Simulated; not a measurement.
# Bands by layer and vacuum level of monolayer SiS2, strain +4 %, part 3 of 3

Wanted: the bands by layer, the work function or ionisation potential, and valence spectra of monolayer SiS2, strain +4 %.

DFT, PBEsol, plane-wave PAW, scalar-relativistic; PAW set soft_1.

So far, gap on the k-mesh (eV): step 2 (relaxing the atoms) 3.37.

## 3. Layer-resolved bands, DOS and potential (continued)

Shapes are the site's partial DOS without matrix elements, which overweights lines from ligand s bands. The intensity by emission energy less the core level's binding energy, zero at the valence-band maximum; read off at these points; 7 of 10 lines; values in % of the unpolarised maximum:

```
emission energy less the core level's binding energy (eV)  S K-beta  S K-beta, E along x  S K-beta, E along y  S K-beta, E along z  S L2,3  Si K-beta  Si K-beta, E along x
                                                   -15.50     0.562                0.543                0.464                0.678    5.13       3.77                  4.84
                                                   -15.00     0.739                0.701                0.577                0.940    8.07       5.30                  7.04
                                                   -14.50      1.05                0.973                0.768                 1.41    14.6       8.02                  11.1
                                                   -14.00      1.49                 1.36                 1.04                 2.05    26.9       12.5                  17.8
                                                   -13.50      1.75                 1.64                 1.26                 2.36    36.2       18.1                  25.1
                                                   -13.00      1.72                 1.72                 1.32                 2.11    40.7       25.2                  32.3
                                                   -12.50      1.68                 1.77                 1.38                 1.87    58.2       37.4                  43.9
                                                   -12.00      1.63                 1.72                 1.38                 1.79    88.0       52.0                  56.2
                                                   -11.50      1.51                 1.56                 1.30                 1.66    94.9       53.0                  52.5
                                                   -11.00      1.35                 1.40                 1.24                 1.40    51.3       34.5                  32.6
                                                   -10.50      1.31                 1.38                 1.31                 1.25    22.3       18.9                  18.0
                                                   -10.00      1.43                 1.52                 1.53                 1.25    11.8       11.3                  11.1
                                                    -9.50      1.71                 1.83                 1.92                 1.37    7.38       7.89                  7.89
                                                    -9.00      2.23                 2.41                 2.66                 1.62    5.24       6.33                  6.44
                                                    -8.50      3.27                 3.58                 4.19                 2.05    4.21       5.95                  6.17
                                                    -8.00      5.28                 5.84                 7.17                 2.82    4.21       6.79                  7.20
                                                    -7.50      7.99                 8.96                 11.0                 3.99    5.65       8.80                  9.54
                                                    -7.00      10.4                 11.8                 13.9                 5.50    8.17       11.3                  12.3
                                                    -6.50      11.7                 13.1                 14.4                 7.47    9.65       13.1                  14.1
                                                    -6.00      13.2                 14.6                 13.8                 11.3    11.8       15.4                  16.3
                                                    -5.50      17.0                 18.2                 14.7                 18.1    19.5       21.3                  21.9
                                                    -5.00      20.2                 20.7                 16.2                 23.6    17.0       31.5                  31.4
                                                    -4.50      28.3                 29.3                 24.6                 31.1    11.6       61.6                  61.7
                                                    -4.00      38.9                 45.1                 35.0                 36.7    11.7       92.5                  91.4
                                                    -3.50      43.7                 56.5                 40.5                 34.2    8.25       98.7                  86.6
                                                    -3.00      40.6                 50.1                 38.1                 33.7    5.48       71.8                  55.5
                                                    -2.50      48.0                 54.2                 41.9                 47.8    9.83       55.8                  45.4
                                                    -2.00      68.7                 68.4                 56.3                 81.5    12.8       54.2                  46.7
                                                    -1.50      88.0                 76.2                 70.5                  117    11.3       41.4                  37.5
                                                    -1.39      89.5                 76.6                 73.5                  118    9.72       37.1                  34.0
                                                    -1.00      90.8                 74.7                 90.3                  107    4.33       23.7                  22.1
                                                    -0.50      99.8                 76.5                  124                 98.6    3.16       16.6                  15.3
                                                     0.00      69.7                 55.3                 86.6                 67.3    1.43       9.52                  9.08
                                                     0.50      25.4                 20.7                 30.0                 25.6   0.563       4.65                  4.36
                                                     1.00      10.6                 8.85                 12.1                 10.9   0.440       2.98                  2.75
```

The spectra weight each projected shell by its atomic cross section (Dirac–Hartree–Slater) and angular factor, for unpolarised light with the analyser at 45° from the beam. Broadening, on top of any smearing of the DOS itself: a Gaussian of 0.45 eV and a Lorentzian of 0.05 eV plus 0.08 times the binding energy (full widths), Fermi edge at 300 K. Each atom is damped by exp[−depth/(λ cos θ)], θ = 0° from the normal, λ from the universal curve. Curves are cut 10 eV under the photon energy, above any shell that the free atom's threshold puts out of reach, or at the lower edge of the window: 10.5 eV at 21.2 eV, 15.8 eV at 150 eV, 15.8 eV at 250 eV, 15.8 eV at 1486.7 eV and 15.8 eV at 9251.7 eV. Dipole terms alone, which is rough above 3 keV; no background, satellites or final-state effects.

How the area divides among the shells (%):

```
shell  21.2 eV  150 eV  250 eV  1486.7 eV  9251.7 eV
 S 3s      0.0    21.8    24.9       48.9       74.9
 S 3p     96.6    66.2    63.3       39.0       12.6
Si 3s      0.8     4.3     4.9        8.7       11.6
Si 3p      2.6     7.7     6.9        3.4        0.9
```

Cross sections used, in Mb an electron:

```
shell  21.2 eV  150 eV  250 eV  1486.7 eV  9251.7 eV
 S 3s        -   0.067   0.029     9.8e-4     1.0e-5
 S 3p      1.1   0.071   0.026     2.5e-4     5.0e-7
Si 3s     0.13   0.041   0.018     5.3e-4     4.8e-6
Si 3p     0.15   0.034   0.012     8.8e-5     1.4e-7
```

Regions along c: top from 10.3 to 14.4 Å, middle from 8.4 to 9.6 Å. The top region's edge passes close to a layer, so the weights are only a guide.

States with weight above 0.08 nearest the zero at X of the zone, within the window kept, -6.3 to 7.2 eV (levels that the program groups as degenerate share a row):

```
E (eV)  weight, total  weight, top  weight, middle
 -3.69           2.00         0.47            0.36
 -3.41           2.00         0.41            0.39
 -2.49           2.00         0.50            0.40
 -1.64           2.00         0.59            0.36
 -1.33           2.00         0.55            0.31
 -1.15           2.00         0.50            0.23
 -0.71           2.00         0.51            0.23
 -0.61           2.00         0.52            0.24
 -0.08           2.00         0.56            0.23
  4.01           2.00         0.48            0.61
```

States with weight above 0.08 nearest the zero at Y of the zone, within the window kept, -6.3 to 7.2 eV (levels that the program groups as degenerate share a row):

```
E (eV)  weight, total  weight, top  weight, middle
 -3.58           2.00         0.37            0.48
 -3.03           2.00         0.44            0.40
 -2.29           2.00         0.48            0.39
 -1.97           2.00         0.50            0.24
 -1.52           2.00         0.57            0.23
 -1.43           2.00         0.55            0.34
 -0.57           2.00         0.54            0.33
 -0.21           2.00         0.54            0.14
 -0.20           2.00         0.54            0.23
  3.37           2.00         0.37            0.51
```

States with weight above 0.08 nearest the zero at S of the zone, within the window kept, -6.3 to 7.2 eV (levels that the program groups as degenerate share a row):

```
E (eV)  weight, total  weight, top  weight, middle
 -3.54           2.00         0.40            0.46
 -3.38           2.00         0.42            0.48
 -2.23           2.00         0.45            0.31
 -1.98           2.00         0.52            0.28
 -1.65           2.00         0.61            0.26
 -1.11           2.00         0.55            0.35
 -0.73           2.00         0.55            0.23
 -0.32           2.00         0.51            0.22
  0.00           2.00         0.55            0.21
  3.89           2.00         0.45            0.38
```

The largest force component on a free atom is 0.030 eV/Å, a little over the usual target of 0.03 eV/Å.

## 4. Summary of results

- ionisation potential: 6.66 eV
- electron affinity (Kohn–Sham): 3.37 eV

In words: The valence top of monolayer SiS2, strain +4 % lies 6.66 eV below the vacuum and the lowest empty level 3.37 eV. At 21.2 eV the valence spectrum has its highest listed peaks within 10.1 eV at 0.4 eV (S 3p), 1.5 eV (S 3p) and 3.5 eV (S 3p). At 1486.7 eV the valence spectrum has its highest listed peaks within 13 eV at 0.4 eV (S 3p), 1.5 eV (S 3p), 3.6 eV (S 3p), 5.3 eV (S 3s) and 11.7 eV (S 3s). The shell named is the one with most of the intensity, cross sections included, not always the one with most states there. In the main run, from 1486.7 eV towards hard X-rays the S 3s share grows by 26 points, as its cross section falls more slowly with photon energy than those of the shells it gains on. The structure comes from a computed Materials Project entry, not from a measurement. The strain counts from the parent's lattice, not from this functional's own. Where the k-mesh misses a band edge that the path finds, ionisation potential and affinity are moved to the path's edges (step: bands). The spectra rest on a 4×4×1 mesh, so closely spaced maxima can be ripples of the mesh. The affinity uses the Kohn–Sham gap, which is too small, so the true affinity is lower and the true ionisation potential usually higher.

Measured cost of the runs behind these results (SiS2, 12 atoms, k-mesh 4×4×1, cutoff 420 eV), all on 4 threads of Arm Neoverse V2, shared host:

| run | level | wall time |
| --- | --- | --- |
| relaxation of atoms | PBEsol+D3(BJ) | 23 s |
| SCF, states at listed k-points and DOS | PBEsol | 37 s |

[Logs are printed without paths, hosts, clocks, repeated set-up lines and the standing remarks that a program may print on its own settings, such as how far it seeks lower states.]

[Hosts, paths, dates, database ids (printed as entryN), source tags and the programs' standing remarks are cut or masked in the printed files.]

[Maps of the electrostatic potential energy from the program leave out the sawtooth potential of an applied field or a dipole correction, so their vacuum need not be flat; work functions include it.]
